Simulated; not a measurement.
# Charge state −1 of H_i (bond centre, by O) in SrO (Fm-3m), part 2 of 2

One charge state (−1) of a hydrogen interstitial in SrO (Fm-3m), run in a cell of 54 host atoms with 1 H put in.

Plane-wave PAW DFT, r2SCAN and PBEsol; relaxation and single points of a defect supercell at fixed charge in a uniform background.

So far: Set-up; Relaxation, r2SCAN.

## Step 3: Levels and charges at this geometry

Level of this step: plane-wave PAW DFT, r2SCAN; single point of a charged defect supercell on the structure relaxed with r2SCAN; PAW set soft_1.

Defect states can disperse in a cell of this size, so the energy is taken again at a 2×2×2 shifted mesh, on the relaxed structure. This run also reports how far each state near the gap is spread.

The sampling is now a 2×2×2 shifted mesh.

qm1.point/input.yaml reads:

```yaml
crystal:
  checkpoint: "../qm1.relax.run"
  host: checkpoint
total_charge: -1
basis:
  ecutwfc: 500
  xc_grid: 2
hamiltonian:
  xc: r2scan
  pseudopotentials: { kind: paw, paw: { folder: soft_1 } }
kpoints:
  mp_grid: { grid: [2, 2, 2], shift: [0.5, 0.5, 0.5] }
scf:
  occupations: { method: fermi_dirac, width: 0.01 }
  max_iter: 60
output:
  forces: true
  eigenvalues: true
  charged_corrections:
    epsilon: 3.86
    static_epsilon: 21.43
    defect_position: [0.583333, 0.583333, 0.416667]
  eigenstates: { localisation: true }
  populations: true
  band_densities: [{ bands: [v1, v1] }, { bands: [c1, c1] }]
  write_density: true
  write_potential: true
  volumetric_format: npy
checkpoint:
  read: "../qm1.relax.run"
  write: "../qm1.point.run"
  compress: false
  write_wavefunctions: false
  write_every: 100000
```

Started as:

```console
dft run input.yaml --threads 4 --pin off --max-ram 15073MiB --backend cpu --events-out ev --progress --plain --runs-dir out
```

Numbers of over 12 decimals in the logs are rounded to 6 here.

The program printed:

```text
[...]
crystal.checkpoint: the structure is that of <dir>, a `relax` run, at its step 15: its result, under r2scan at a charge of -1 e; 55 atoms read, 0 with a starting moment; crystal.structure_sha256 for this input is
[...]
Crystal: 55 atoms, lattice volume = 927.516 Å³
Basis set: ecut = 500 eV, 23505 PW (Γ), exchange–correlation on 160×160×160 points (8 copies of the dense FFT grid, shifted against one another)
Bands: 272, of which v1, the nominal top of the filled ones, is band 217 counted from 1 (216 counted from 0)
Symmetry: 1 space group operations
[...]
k-points: 4 of 8 (time reversal used)
[...]
SCF iter   6: F=-111435.423015 eV  HF=-111435.423015 eV  |F-HF|=5.60e-8  |Δ(HF+E_count)|=   2.26e-8  Δρ=3.25e-6  dr2=7.79e-8  dr2_τ=1.08e-8  ethr=2.30e-11  ⟨swp⟩=23.0  Hψ=10510  notcnv=0
SCF 1 converged in 6 iterations: F = -111435.423015 eV  dr2 = 7.79e-8
[...]
SCF converged after 6 iterations
Free energy (F): -111435.423015 eV
[...]
Internal energy: -111435.423015 eV  (E = F + TS)
E sigma→0 (E₀):  -111435.423015 eV
Fermi energy:    10.120649 eV
[...]
--- Forces (eV/Å), atoms counted from 1 ---
  atom   1  Sr     0.00367478     0.00470877     0.00541867
  atom   2  O     -0.00036521    -0.00026268     0.00120905
  [... 24 atoms left out ...]
  atom  27  Sr     0.00984485     0.01049223     0.00864920
  [... 3 atoms left out ...]
  atom  31  Sr    -0.00107606     0.00351386     0.00065176
  [... 1 atom left out ...]
  atom  33  Sr    -0.00494283     0.00238308    -0.00577634
  atom  34  O      0.00056612    -0.00378606     0.00131299
  [... 1 atom left out ...]
  atom  36  O      0.00345159    -0.01322293    -0.01316394
  [... 6 atoms left out ...]
  atom  43  Sr     0.00334964    -0.00082231     0.00030313
  [... 1 atom left out ...]
  atom  45  Sr     0.00355311    -0.00494057    -0.00731183
  atom  46  O     -0.00403413     0.00070051     0.00204802
  [... 5 atoms left out ...]
  atom  52  O     -0.00870396    -0.00921122    -0.00060516
  [... 2 atoms left out ...]
  atom  55  H      0.00503704     0.00920969     0.00223617
  max |Σ_I F_I| component: 4.68e-3 eV/Å
--- Charged-cell corrections in eV (Makov–Payne, q = -1.000 e, ε = 3.860 of the electrons, 21.430 with the ions) ---
[...]
E_corr1          = +0.552417  (monopole, q²α_M/2εL)
  F Makov-Payne    = n/a  (the rows are of the electrons' constant alone; dft place-levels tells what screens the charge)
[...]
--- Band table (eV) ---
[...]
[... further k-points left out ...]
--- Löwdin populations: 55 sites ---
  site symbol       q [e]
     0     Sr      8.3347
     1      O      7.3825
  [... 24 atoms left out ...]
    26     Sr      8.3321
  [... 3 atoms left out ...]
    30     Sr      8.3315
  [... 1 atom left out ...]
    32     Sr      8.3322
    33      O      7.3775
  [... 1 atom left out ...]
    35      O      7.3764
  [... 6 atoms left out ...]
    42     Sr      8.3315
  [... 1 atom left out ...]
    44     Sr      8.3322
    45      O      7.3775
  [... 5 atoms left out ...]
    51      O      7.3764
  [... 2 atoms left out ...]
    54      H      1.7321
  spilling = 0.018571 (of n_electrons = 434.000000)
--- Band densities, each state counted as filled ---
  window                                       electrons  max residual (eV)  cut levels
  bands: [v1, v1]                               2.000000             2.1e-9           0
  bands: [c1, c1]                               2.000000             3.0e-4           1
```

Run time: 2.4 min. Hardware: 4 threads of Arm Neoverse V1, shared host; peak memory 5.6 GiB.

In the SCF lines HF is the Harris–Foulkes energy and dr2 the Hartree energy of the density residual, in eV; the loop may stop once dr2 is under the threshold and the program's other checks hold. Hψ counts applications of the Hamiltonian.

Under r2SCAN at a 2×2×2 shifted mesh the largest force component on this structure is 0.01 eV/Å.

From eigenstates.tsv, first k-point; energies on the run's zero. The participation number counts the atoms that a state is spread over, of 55; bands count from 0.

| spin | band | energy (eV) | occupation | participation | largest share on | share |
| --- | --- | --- | --- | --- | --- | --- |
| both | 211 | 7.353 | 2.00 | 18.8 | O48 | 0.09 |
| both | 212 | 7.357 | 2.00 | 19.3 | O54 | 0.12 |
| both | 213 | 7.357 | 2.00 | 19.2 | O54 | 0.12 |
| both | 214 | 7.443 | 2.00 | 24.2 | O48 | 0.08 |
| both | 215 | 7.443 | 2.00 | 24.1 | O52 | 0.09 |
| both | 216 | 8.592 | 2.00 | 4.7 | H55 | 0.42 |
| both | 217 | 11.793 | 0.00 | 49.8 | Sr25 | 0.03 |
| both | 218 | 11.793 | 0.00 | 49.8 | Sr51 | 0.03 |
| both | 219 | 11.908 | 0.00 | 47.2 | Sr53 | 0.04 |
| both | 220 | 12.265 | 0.00 | 49.3 | Sr29 | 0.03 |
| both | 221 | 12.266 | 0.00 | 49.3 | Sr27 | 0.03 |

Under r2SCAN at the first k-point of a 2×2×2 shifted mesh, the highest filled state is spread over 5 of 55 atoms, and the lowest empty one, 3.20 eV above it, is spread over 50 of 55 atoms.

Valence electrons by atom (Löwdin), nearest atoms first, with the excess over far atoms of the same element, which can also hold differences between inequivalent host sites (the log counts sites from 0):

| atom | distance from the centre (Å) | electrons | excess |
| --- | --- | --- | --- |
| Sr27 | 1.26 | 8.332 | -0.001 |
| O52 | 1.45 | 7.376 | -0.003 |
| H55 | 1.79 | 1.732 | - |
| Sr33 | 2.83 | 8.332 | -0.001 |
| Sr45 | 2.83 | 8.332 | -0.001 |
| O34 | 2.90 | 7.377 | -0.002 |
| O46 | 2.90 | 7.377 | -0.002 |
| Sr31 | 2.91 | 8.332 | -0.002 |

Smooth density of the highest filled band in the ac plane at fractional y = 0.583, through the centre, with atoms of H within 0.45 Å of it.

Ten steps, logarithmic in the rise over the least value, from '0' (0.00 × 1e-1 Å⁻³) to '9' (8.57 × 1e-1 Å⁻³), each cell a mean:
```
0000000000000000000000000000000
0000000000000000000000000000000
0000000000000000000000000000000
0000000000000000000000000000000
0000000000000111100000000000000
0000000000000000000000000000000
0000000000111001210011000000000
0000000000121013443101100000000
0000000000011024677520110000000
0000000000000014799852000000000
0000000000000003579864100000000
0000000000000101346654200100000
0000000000000010012332100100000
0000000000000000000000000100000
0000000000000000000011100000000
0000000000000000000011110000000
0000000000000000000000000000000
0000000000000000000000000000000
0000000000000000000000000000000
0000000000000000000000000000000
0000000000000000000000000000000
0000000000000000000000000000000
0000000000000000000000000000000
0000000000000000000000000000000
```
Columns run along a (10.9 Å), rows up along c (10.9 Å). Atoms in or near the plane, at fractional coordinates: H at (0.58, 0.58).

Smooth density of the lowest empty band in the ac plane at fractional y = 0.583, through the centre, with atoms of H within 0.45 Å of it.

Ten steps, logarithmic in the rise over the least value, from '0' (0.16 × 1e-3 Å⁻³) to '9' (6.97 × 1e-3 Å⁻³), each cell a mean:
```
5334678887641467887754336789887
7513678888763267888876315789998
8864688888886367888888745789999
8888788887888778887778887899888
7778877666666899865666677887777
5434785345432479841345424775345
4323687544554246652345445787523
4444678765555434444455545788764
4334678876544434676544434678876
6403678887641134699753203678887
7754678888876455579864545678888
8888888888888888655654688888888
6678997777777799853333479977776
4425886334543268841344236874344
3324788633331268862255423787522
3445788875543467886445544688764
5345788987643467887654445678876
7514788998863267888876435778888
8764788999887467888887644788888
8888888888888888887778877788888
6678987777777899866666678887666
4425886345553379842344326885334
4423688633442257863244325788523
4444678865433467876544445788864
```
Columns run along a (10.9 Å), rows up along c (10.9 Å). Atoms in or near the plane, at fractional coordinates: H at (0.58, 0.58).

Electrostatic potential energy in the ac plane at fractional y = 0.583, through the centre, with atoms of H within 0.45 Å of it. With pseudopotentials it is smooth inside the atoms' cores, unlike the true potential.

Ten even steps from '_' (-19 eV) to '@' (13 eV), each cell a mean:
```
@@@@@@@@@@@@@@@@@@@@@@@@@@@@@@@@@@@@@@@@@@@@@@@@@@@@@@@@@@@@@@
@@@@%%@@@@@@@@@@@@@@@@@@@@@@@@@@@@@@@@@@@@@@@@%%@@@@@@@@@@@@@@
%%##****##%%%%@@@@@@@@%%##**####%%@@@@@@@@%%##****##%%@@@@@@@@
%%##++::::++##%%@@@@@@%%**--::==**%%@@@@@@%%**==::--**##@@@@@@
@@%%**::__..++%%@@@@@@%%**--____--##%%@@@@@@##++..__::**%%@@@@
@@@@%%++--::++##@@@@@@@@%%**--..--**%%@@@@@@@@##++::::++##@@@@
@@@@@@%%##****##@@@@@@@@@@%%##****##%%@@@@@@@@@@%%##****%%@@@@
@@%%@@@@@@%%%%%%@@@@@@@@@@@@@@@@%%%%@@@@@@@@@@@@@@@@%%%%%%@@@@
@@@@@@@@@@@@@@@@@@@@@@@@@@@@@@@@@@%%%%@@@@@@@@@@@@@@@@@@@@@@@@
@@@@%%@@@@@@@@@@@@@@@@@@%%%%@@@@@@--..##@@@@@@%%@@@@@@@@@@@@@@
%%##****##%%%%@@@@@@%%%%##****##%%##--++@@%%##****##%%@@@@@@@@
%%##++::::++##%%@@@@@@%%**--..--**%%@@@@@@%%**--..--**%%@@@@@@
@@%%**::__..++##@@@@@@%%##--____--##@@@@@@@@##==____::**%%@@@@
@@@@%%**--::==##@@@@@@@@%%**==::--**%%@@@@@@@@##==::--**%%@@@@
@@@@@@%%##****##@@@@@@@@@@@@##****##%%@@@@@@@@@@%%****##%%@@@@
@@%%@@@@@@%%%%%%@@@@@@%%@@@@@@%%%%%%@@@@@@@@@@@@@@@@%%%%%%@@@@
@@@@@@@@@@@@@@@@@@@@@@@@@@@@@@@@@@@@@@@@@@@@@@@@@@@@@@@@@@@@@@
@@@@%%@@@@@@@@@@@@@@@@@@@@%%@@@@@@@@@@@@@@@@@@@@@@@@@@@@@@@@@@
%%##****##%%%%@@@@@@%%%%##****##%%@@@@@@@@%%##****##%%@@@@@@@@
%%##++::::++##%%@@@@@@##**--::==**%%@@@@@@%%**==::--**%%@@@@@@
@@%%**::__..++##@@@@@@%%**--____==##%%@@@@@@##==____::**%%@@@@
@@@@%%**--::==##@@@@@@@@%%**--::--**%%@@@@@@@@##++::::++##@@@@
@@@@@@%%##****##@@@@@@@@@@@@##****##%%@@@@@@@@@@%%******%%@@@@
@@%%@@@@@@%%%%%%@@@@@@%%@@@@@@%%%%%%@@@@@@%%%%@@@@@@%%%%%%@@@@
```
Columns run along a (10.9 Å; values clipped at the 3rd and 97th percentile), rows up along c (10.9 Å). Atoms in or near the plane, at fractional coordinates: H at (0.58, 0.58).

## Step 4: Single point on the relaxed structure, PBEsol

PBEsol on the same structure is run to see how far the result rests on the functional, though not on the errors that semilocal functionals share; the sampling changes too, to one point at (¼, ¼, ¼), so differences hold both changes. This run also reports how far each state near the gap is spread.

The sampling is now one point at (¼, ¼, ¼).

qm1.pbesol/input.yaml reads:

```yaml
crystal:
  checkpoint: "../qm1.relax.run"
  host: checkpoint
total_charge: -1
basis:
  ecutwfc: 420
  xc_grid: 2
hamiltonian:
  xc: pbesol
  pseudopotentials: { kind: paw, paw: { folder: soft_1 }, xc_functional: pbe }
kpoints:
  mp_grid: { grid: [1, 1, 1], shift: [0.25, 0.25, 0.25] }
scf:
  occupations: { method: fermi_dirac, width: 0.01 }
  max_iter: 60
output:
  forces: true
  eigenvalues: true
  charged_corrections:
    epsilon: 3.86
    static_epsilon: 21.43
    defect_position: [0.583333, 0.583333, 0.416667]
  eigenstates: { localisation: true }
  populations: true
  band_densities: [{ bands: [v1, v1] }, { bands: [c1, c1] }]
  write_density: true
  write_potential: true
  volumetric_format: npy
checkpoint:
  write: "../qm1.pbesol.run"
  compress: false
  write_wavefunctions: false
  write_every: 100000
```

The program printed:

```text
[...]
Crystal: 55 atoms, lattice volume = 927.516 Å³
Basis set: ecut = 420 eV, 18149 PW (Γ), exchange–correlation on 150×150×150 points (8 copies of the dense FFT grid, shifted against one another)
Bands: 272, of which v1, the nominal top of the filled ones, is band 217 counted from 1 (216 counted from 0)
Symmetry: 1 space group operations
[...]
k-points: 1
[...]
SCF iter   1: F=—  HF=-109537.723031 eV  |F-HF|=—  |Δ(HF+E_count)|=         —  Δρ=1.05e-1  dr2=8.90e1  ethr=3.10e-3  ⟨swp⟩=11.0  Hψ=1562  notcnv=0  defer=18
[...]
SCF iter  10: F=-109519.843516 eV  HF=-109519.843516 eV  |F-HF|=4.95e-10  |Δ(HF+E_count)|=   7.41e-9  Δρ=9.25e-7  dr2=7.76e-9  ethr=2.30e-11  ⟨swp⟩=9.0  Hψ=1695  notcnv=0
SCF 1 converged in 10 iterations: F = -109519.843516 eV  dr2 = 7.76e-9
[...]
SCF converged after 10 iterations
Free energy (F): -109519.843516 eV
[...]
max |Σ_I F_I| component: 1.74e-6 eV/Å
[...]
E_corr1          = +0.552417  (monopole, q²α_M/2εL)
[...]
--- Band table (eV) ---
[...]
--- Löwdin populations: 55 sites ---
  site symbol       q [e]
     0     Sr      8.3626
     1      O      7.3313
  [... 24 atoms left out ...]
    26     Sr      8.3607
  [... 3 atoms left out ...]
    30     Sr      8.3592
  [... 1 atom left out ...]
    32     Sr      8.3607
    33      O      7.3261
  [... 1 atom left out ...]
    35      O      7.3240
  [... 6 atoms left out ...]
    42     Sr      8.3592
  [... 1 atom left out ...]
    44     Sr      8.3608
    45      O      7.3261
  [... 5 atoms left out ...]
    51      O      7.3240
  [... 2 atoms left out ...]
    54      H      1.6924
  spilling = 0.020111 (of n_electrons = 434.000000)
--- Band densities, each state counted as filled ---
  window                                       electrons  max residual (eV)  cut levels
  bands: [v1, v1]                               2.000000             1.1e-9           0
  bands: [c1, c1]                               2.000000             2.6e-4           1
[key lines of the parts left out:]
Fermi energy:    10.008786 eV
```

Wall time 30 s (4 threads); peak memory 1.6 GiB.

Under PBEsol at one point at (¼, ¼, ¼) the largest force component on this structure is 0.03 eV/Å.

Under PBEsol at one point at (¼, ¼, ¼), the highest filled state is spread over 5 of 55 atoms, and the lowest empty one, 2.69 eV above it, is spread over 50 of 55 atoms.

Smooth density of the highest filled band in the ac plane at fractional y = 0.583, through the centre, with atoms of H within 0.45 Å of it.

Ten steps, logarithmic in the rise over the least value, from '_' (0.00 × 1e-1 Å⁻³) to '@' (8.22 × 1e-1 Å⁻³), each cell a mean:
```
______________________________________________________________
______________________________________________________________
______________________________________________________________
______________________________________________________________
__________________________........____________________________
______________________________________________________________
____________________......____..::..____....__________________
______________________::..__..--++++--..__....________________
______________________....__::==**####++::__....______________
____________________________..==##@@@@%%++::__________________
______________________________--++##@@%%**==..________________
__________________________..__..--++******==::____..__________
____________________________..____..------::..____..__________
______________________________....________________..__________
________________________________________......________________
________________________________________........______________
______________________________________________________________
______________________________________________________________
______________________________________________________________
______________________________________________________________
______________________________________________________________
______________________________________________________________
______________________________________________________________
______________________________________________________________
```
Columns run along a (10.9 Å), rows up along c (10.9 Å). Atoms in or near the plane, at fractional coordinates: H at (0.58, 0.58).

From the caveats of place-levels on the r2SCAN run of this state at a 2×2×2 shifted mesh, each cut to its opening words:

- charge −1: its alignment with the host at atomic sites is doubtful: the cell is too small to show whether the defect's potential has decayed: take a larger one

## Step 5: Outcome

| Quantity | Value |
| --- | --- |
| charge | −1 |
| total moment | none, the run has no spin polarisation |
| energy gained in the first finished relaxation of this state as set up | 8.63 eV, from the start as set up |
| largest displacement from the places given at the start (r2SCAN) | 1.79 Å |
| neighbours of H55 (r2SCAN) | Sr 2.19, Sr 2.19, Sr 2.19, Sr 2.19, O 2.46, O 2.46, O 2.46, O 2.47 Å |
| correction by place-levels, image charge and alignment (r2SCAN) | 0.07 eV |
| highest filled state at the first k-point (r2SCAN, 2×2×2 shifted mesh) | spread over 5 of 55 atoms |
| lowest empty state at the first k-point (r2SCAN, 2×2×2 shifted mesh) | 3.20 eV above it, spread over 50 of 55 atoms |
| highest filled state at the first k-point (PBEsol, one point at (¼, ¼, ¼)) | spread over 5 of 55 atoms |
| lowest empty state at the first k-point (PBEsol, one point at (¼, ¼, ¼)) | 2.69 eV above it, spread over 50 of 55 atoms |

**Reading.** At charge −1 the cell relaxes by 8.63 eV from its start (a figure that depends in part on that start) in its first finished relaxation; after the last one (r2SCAN) atoms stand up to 1.79 Å from the places given at the start; at the first k-point (r2SCAN, 2×2×2 shifted mesh) the highest filled state is spread over 5 of 55 atoms and the lowest empty one lies 3.20 eV above it. place-levels (r2SCAN) holds charge −1 at 0 μB, and puts (0/−1) at 1.60 eV (no change of the lowest state) above the valence top, with a gap of 3.80 eV. The energy fell by 8.625 eV from the randomly displaced start; against the sites as typed, H55 ends farthest off, by 1.79 Å, once the mean shift is taken out. H55 ends 1.79 Å from where it was put, so the defect's name tells the start alone. Against a neutral run at the same places, place-levels reads the difference in charge as narrow (1.29 Å where it is widest against the cell, wide from 1.55 Å); the carrier so read can be that of either run. What this leaves open (r2SCAN results): r2SCAN makes the gap too small and tends to spread out bound carriers.

[Logs are printed without paths, hosts, clocks, repeated set-up lines and the standing remarks that a program may print on its own settings, such as how far it seeks lower states.]

[Hosts, paths, dates, database ids (printed as entryN), source tags and the programs' standing remarks are cut or masked in the printed files.]

[A defect's name tells the site on which it was built; relaxed atoms can leave that site.]

[For some hosts the program warned that the k-mesh of the response run may be too coarse for force constants and the static dielectric constant; such warnings are not shown here.]
